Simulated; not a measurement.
# Effective band structure of TiNb7Al24 (Ti on 12 % of the Nb sites, one arrangement), part 4 of 4

Wanted: the spectral function A(k,E) of TiNb7Al24 (Ti on 12 % of the Nb sites, one arrangement) along the parent's path.

DFT, PBE, plane-wave PAW, default files, scalar-relativistic (the session's first sound run).

So far. Step 3 (Unfolding onto the small cell): The largest force component on a free atom is 0.003 eV/Å, so the atoms are at rest for these settings too. At the Fermi level the DOS is 7.12 states/eV a cell, and on the broadened curves Nb 4d holds 64 % of the total there. Step 4 (An end member: TiAl3): At the Fermi level the DOS is 1.71 states/eV a cell, and on the broadened curves Ti 3d holds 68 % of the total there.

The structure was built from a prototype and need not be the compound's stable phase.

## 5. Other settings: hamiltonian.xc = "pbesol"

This step: DFT, PBEsol, plane-wave PAW, default files, scalar-relativistic; changed: hamiltonian.xc = "pbesol".

System of this step: TiNb7Al24. The structure is tetragonal, space group P4/mmm (No. 123). Conventional cell: a = 7.665 Å, b = 7.665 Å, c = 8.582 Å, α = 90.00°, β = 90.00°, γ = 90.00°. Ti has 12 Al at 2.69 to 2.87 Å nearest. Nearest to Nb lie 12 Al at 2.71 to 2.87 Å. Nearest to Nb lie 12 Al at 2.71 to 2.88 Å. Nb has 12 Al at 2.73 to 2.87 Å nearest. Al has 8 Al at 2.70 to 2.89 Å and 1 Ti at 2.87 Å and 3 Nb at 2.87 to 2.88 Å nearest. Nearest to Al lie 8 Al at 2.71 to 2.88 Å and 4 Nb at 2.87 to 2.88 Å. It derives from NbAl3. How the cell was made: substitutional alloy; site: Nb; solute: Ti; fraction 0.125; sites picked by the rule 'clustered', which a small cell need not show; lattice typed at the start. Farther neighbours are not listed.

Some settings are changed to see whether the read-outs move.

input.yaml reads:

```yaml
crystal:
  lattice:
    - [7.6649936151, 0.0, 0.0]
    - [0.0, 7.6649936151, 0.0]
    - [0.0, 0.0, 8.5819553176]
  atoms:
    - { symbol: Ti, position: [0.0, 0.0, 0.0] }
    - { symbol: Nb, position: [0.5, 0.0, 0.0] }
    - { symbol: Nb, position: [0.0, 0.5, 0.0] }
    - { symbol: Nb, position: [0.2500646462, 0.2500646462, 0.5] }
    - { symbol: Nb, position: [0.5, 0.5, 0.0] }
    - { symbol: Nb, position: [0.7499353538, 0.2500646462, 0.5] }
    - { symbol: Nb, position: [0.2500646462, 0.7499353538, 0.5] }
    - { symbol: Nb, position: [0.7499353538, 0.7499353538, 0.5] }
    - { symbol: Al, position: [0.249415931, 0.0, 0.2489986686] }
    - { symbol: Al, position: [0.750584069, 0.0, 0.2489986686] }
    - { symbol: Al, position: [0.250050867, 0.5, 0.2495377967] }
    - { symbol: Al, position: [0.5, 0.250050867, 0.7504622033] }
    - { symbol: Al, position: [0.749949133, 0.5, 0.2495377967] }
    - { symbol: Al, position: [0.0, 0.249415931, 0.7510013314] }
    - { symbol: Al, position: [0.5, 0.749949133, 0.7504622033] }
    - { symbol: Al, position: [0.0, 0.750584069, 0.7510013314] }
    - { symbol: Al, position: [0.0, 0.249415931, 0.2489986686] }
    - { symbol: Al, position: [0.5, 0.250050867, 0.2495377967] }
    - { symbol: Al, position: [0.0, 0.750584069, 0.2489986686] }
    - { symbol: Al, position: [0.250050867, 0.5, 0.7504622033] }
    - { symbol: Al, position: [0.5, 0.749949133, 0.2495377967] }
    - { symbol: Al, position: [0.749949133, 0.5, 0.7504622033] }
    - { symbol: Al, position: [0.249415931, 0.0, 0.7510013314] }
    - { symbol: Al, position: [0.750584069, 0.0, 0.7510013314] }
    - { symbol: Al, position: [0.0, 0.0, 0.5] }
    - { symbol: Al, position: [0.5, 0.0, 0.5] }
    - { symbol: Al, position: [0.0, 0.5, 0.5] }
    - { symbol: Al, position: [0.2483083789, 0.2483083789, 0.0] }
    - { symbol: Al, position: [0.5, 0.5, 0.5] }
    - { symbol: Al, position: [0.7516916211, 0.2483083789, 0.0] }
    - { symbol: Al, position: [0.2483083789, 0.7516916211, 0.0] }
    - { symbol: Al, position: [0.7516916211, 0.7516916211, 0.0] }
kpoints:
  mp_grid: { grid: [4, 4, 4] }
scf:
  occupations: { method: fermi_dirac, width: 0.05 }
  n_extra_bands: 32
hamiltonian:
  xc: pbesol
  pseudopotentials: { kind: paw }
output:
  forces: true
  stress: true
  eigenstates:
    kpoints:
      - [0.0, 0.0, 0.0]
      - [0.16666667, 0.16666667, 0.0]
      - [0.33333333, 0.33333333, 0.0]
      - [0.5, 0.5, 0.0]
      - [-0.33333333, -0.33333333, 0.0]
      - [-0.16666667, -0.16666667, 0.0]
      # [... 9 more points ...]
      - [0.400284, 0.0, 0.0]
      - [-0.199432, 0.0, 0.0]
    e_range: [-9.0, 4.0]
    unfold: { supercell_matrix: [[0, 2, 2], [2, 0, 2], [1, 1, 0]] }
```

On the command line:

```console
$ dft run input.yaml --threads 8 --pin off --max-ram 12288MiB --backend cpu --events-out ev --progress --plain --runs-dir out
```

Numbers of over 12 decimals in the logs are rounded to 6 here.

The program printed:

```text
[...]
Crystal: 32 atoms, lattice volume = 504.208 Å³
Basis set: ecut = 420 eV, 9785 PW (Γ), exchange–correlation on 108×108×120 points (8 copies of the dense FFT grid, shifted against one another)
Bands: 120, of which v1, the nominal top of the filled ones, is band 88 counted from 1 (87 counted from 0)
Symmetry: 16 space group operations
[...]
k-points: 18 of 64
[...]
SCF iter   1: F=—  HF=-46544.730673 eV  |F-HF|=—  |Δ(HF+E_count)|=         —  Δρ=3.18e-3  dr2=1.20e-1  ethr=1.77e-3  ⟨swp⟩=6.8  Hψ=9943  notcnv=0  defer=31
[...]
SCF iter   7: F=-46544.716378 eV  HF=-46544.716378 eV  |F-HF|=8.32e-9  |Δ(HF+E_count)|=   2.05e-8  Δρ=6.17e-7  dr2=8.80e-9  ethr=5.71e-11  ⟨swp⟩=10.1  Hψ=8686  notcnv=0
SCF 1 converged in 7 iterations: F = -46544.716378 eV  dr2 = 8.80e-9
[...]
SCF converged after 7 iterations
Free energy (F): -46544.716378 eV
[...]
Internal energy: -46544.657787 eV  (E = F + TS)
E sigma→0 (E₀):  -46544.687083 eV
Entropy (-TS):   -0.058591 eV (-1.831 meV/atom)
Fermi energy:    11.039736 eV
[...]
--- Forces (eV/Å), atoms counted from 1 ---
  atom   1  Ti    -0.00000000    -0.00000000    -0.00000000
  atom   2  Nb    -0.00000000    -0.00000000    -0.00000000
  atom   3  Nb    -0.00000000    -0.00000000    -0.00000000
  atom   4  Nb     0.00279976     0.00279976     0.00000000
  atom   5  Nb    -0.00000000    -0.00000000    -0.00000000
  atom   6  Nb    -0.00279976     0.00279976     0.00000000
  atom   7  Nb     0.00279976    -0.00279976    -0.00000000
  atom   8  Nb    -0.00279976    -0.00279976     0.00000000
  atom   9  Al     0.00498718    -0.00000000     0.00767213
  atom  10  Al    -0.00498718    -0.00000000     0.00767213
  atom  11  Al     0.00258952     0.00000000    -0.00343748
  atom  12  Al     0.00000000     0.00258952     0.00343748
  atom  13  Al    -0.00258952     0.00000000    -0.00343748
  atom  14  Al     0.00000000     0.00498718    -0.00767213
  atom  15  Al     0.00000000    -0.00258952     0.00343748
  atom  16  Al     0.00000000    -0.00498718    -0.00767213
  atom  17  Al    -0.00000000     0.00498718     0.00767213
  atom  18  Al    -0.00000000     0.00258952    -0.00343748
  atom  19  Al    -0.00000000    -0.00498718     0.00767213
  atom  20  Al     0.00258952     0.00000000     0.00343748
  atom  21  Al    -0.00000000    -0.00258952    -0.00343748
  atom  22  Al    -0.00258952    -0.00000000     0.00343748
  atom  23  Al     0.00498718    -0.00000000    -0.00767213
  atom  24  Al    -0.00498718    -0.00000000    -0.00767213
  atom  25  Al     0.00000000     0.00000000    -0.00000000
  atom  26  Al     0.00000000     0.00000000     0.00000000
  atom  27  Al     0.00000000     0.00000000    -0.00000000
  atom  28  Al     0.01056420     0.01056420    -0.00000000
  atom  29  Al     0.00000000    -0.00000000     0.00000000
  atom  30  Al    -0.01056420     0.01056420     0.00000000
  atom  31  Al     0.01056420    -0.01056420    -0.00000000
  atom  32  Al    -0.01056420    -0.01056420     0.00000000
  max |Σ_I F_I| component: 8.67e-18 eV/Å
--- Stress (GPa, compression-positive) ---
       -1.033877      -0.000000      -0.000000
       -0.000000      -1.033877       0.000000
       -0.000000       0.000000      -0.539513
  P = ⅓ Tr σ = -0.8691 GPa (-8.691 kbar)
--- Band table (eV; the first three rows and the last of 18) ---
  k-point 0: bands = [... 84 lower, 10.6790, 10.6790, 11.1556, 11.1556, 11.2095, 11.4931, 12.6226, 12.6226, ... 28 higher]
  k-point 1: bands = [... 84 lower, 10.8240, 10.8240, 11.2199, 11.4500, 11.4500, 11.4843, 12.5027, 12.5305, ... 28 higher]
  k-point 2: bands = [... 84 lower, 10.9629, 10.9629, 11.2305, 11.4824, 11.6764, 11.6832, 11.9771, 11.9771, ... 28 higher]
  k-point 17: bands = [... 84 lower, 9.9916, 10.2018, 10.2018, 10.3095, 12.4202, 12.4556, 12.4556, 12.4641, ... 28 higher]
```

Wall time 42 s (8 threads of Arm Neoverse N1, shared host); peak memory 3.3 GiB; 5.5 min of CPU time.

This step gave:

```
free energy             : -46544.7164 eV
energy at zero smearing : -46544.6871 eV
smearing term TS        : 0.05859 eV
Fermi energy            : 11.04 eV
pressure                : -0.8691 GPa
```

A(k,E), total over k along the path and E. Zero: Fermi level.

Ten even steps from '0' (0.0 eV⁻¹) to '9' (4.8 eV⁻¹), each cell a mean:
```
00013472025660320030207
34436110002006043303001
99661367663250339510002
00003303000312020440002
00000000333000300042130
30000000000010003338751
02000000000322020001141
00110000003022300024901
02523000330312610165145
71013336315322067810033
56342654451000245320000
13740010000333031023200
33442110034000303000000
00035323002332020000030
00003511430000200200000
00000055500000000000000
00000000030002000030003
00000023220000000000000
00000200015200000002004
00000000000460000001032
00002000000000000000310
00000000000003000000320
```
Columns: k along the path (Å⁻¹) from 0 to 4.63 (not evenly spaced); rows upwards: E (eV) from -8.7 to 3.13.

Peaks of A(k,E) at the labelled points: for each region the eleven nearest the zero at most, each over 6 % of that point's highest, and the highest may be left out; weight and spread sum the levels within three half widths or 0.3 eV, so near peaks share levels. Peaks of the spectral function, the first 40 of 62 rows:

```csv
point,weight on,E (eV),A (1/eV),weight near the peak,rms spread of levels (eV)
Γ,total,-3.66,6.318,0.987,0.005
Γ,total,-2.74,6.498,1.931,0.122
Γ,total,-2.48,6.174,1.931,0.122
Γ,total,-2,8.831,1.961,0.074
Γ,total,-1.84,4.823,1.985,0.084
Γ,total,0.16,4.794,0.987,0.117
Γ,total,0.46,1.496,0.969,0.117
Γ,total,1.7,12.73,2.017,0.014
Γ,total,2.02,6.645,1.999,0.139
Γ,total,2.28,5.813,1.984,0.137
X,total,-5.02,8.352,1.995,0.049
X,total,-3.9,6.126,1.002,0.016
X,total,-2.72,6.785,1.977,0.061
X,total,-2.62,7.256,1.977,0.061
X,total,-2,2.656,0.968,0.075
X,total,-1.84,4.141,0.988,0.086
X,total,1.66,6.074,1.968,0.087
X,total,1.78,5.038,1.968,0.087
X,total,2.68,4.029,1.257,0.079
X,total,2.78,4.661,2.03,0.156
X,total,3.06,6.821,2.037,0.133
P,total,-5.02,8.306,1.991,0.039
P,total,-4.56,6.158,0.986,0.01
P,total,-2.34,7.194,1.954,0.061
P,total,-2.22,7.061,1.954,0.061
P,total,-1.72,0.705,0.583,0.077
P,total,-1.48,3.438,1.017,0.112
P,total,-1.32,3.034,0.961,0.088
P,total,0.64,6.325,1.004,0.024
P,total,1.66,6.188,1.969,0.084
P,total,1.78,5.108,1.969,0.084
N,total,-7.32,7.932,1.998,0.045
N,total,-4.24,5.648,0.988,0.019
N,total,-2.96,5.093,1,0.039
N,total,-2.04,4.766,0.755,0.033
N,total,-1.72,1.55,0.246,0.057
N,total,-1.12,4.899,0.949,0.045
N,total,-0.24,3.074,0.971,0.088
N,total,-0.08,3.324,0.971,0.088
N,total,1.6,4.674,0.999,0.053
```

Levels are drawn here with a half width of 0.05 eV, so heights of A(k,E) don't compare between steps with other widths.

## 6. What came out

```
least gap of the main run, on its meshes and path                                                       : under 0.05 eV or none
weight of the stored levels near the edges (6 eV each way at most) held by levels of under half a state : 35 %, in 16.2 levels a point
strongest listed peak within 13 eV of the zero, at 1486.7 eV                                            : 1.8 eV binding, mostly Nb 4d
strongest listed peak within 13 eV of the zero, at 21.2 eV                                              : 1.7 eV binding, mostly Nb 4d
Nb 4d centre of the filled part                                                                         : -2.35 eV (4.9 states an atom)
```

**Reading.** In TiNb7Al24 (Ti on 12 % of the Nb sites, one arrangement), 48 % of the unfolded weight of the stored levels near the edges (6 eV each way at most) lies in levels of weight 0.8 or more, which follow one band of the small cell, and 35 % in levels under 0.5 (counting the strongest levels, 40 or so a point); close or degenerate levels can share a band's weight without a visible splitting, and the cell has no clear gap on its mesh. At 21.2 eV the valence spectrum has its highest listed peaks within 10.8 eV at 1.7 eV (Nb 4d) and 4.6 eV (Nb 4d). At 1486.7 eV the valence spectrum has its highest listed peaks within 11.7 eV at 1.8 eV (Nb 4d), 4.7 eV (mixed, Nb 4d leading), 5.6 eV (mixed, Al 3s leading) and 6.5 eV (Al 3s). The shell named is the one with most of the intensity, cross sections included, not always the one with most states there. In the main run, from 1486.7 eV towards hard X-rays the Al 3s share grows by 31 points, as its cross section falls more slowly with photon energy than those of the shells it gains on. Point labels of the unfolded spectra are those of the small cell's ideal zone; band tables of other cells use their own zones, and a strained cell shifts the points a little. One cell of 32 atoms and one direction of each star were sampled; over many such cells the split levels would merge into broadened bands.

[Logs are printed without paths, hosts, clocks, repeated set-up lines and the standing remarks that a program may print on its own settings, such as how far it seeks lower states.]

[Hosts, paths, dates, database ids (printed as entryN), source tags and the programs' standing remarks are cut or masked in the printed files.]

[Maps of the electrostatic potential energy from the program leave out the sawtooth potential of an applied field or a dipole correction, so their vacuum need not be flat; work functions include it.]
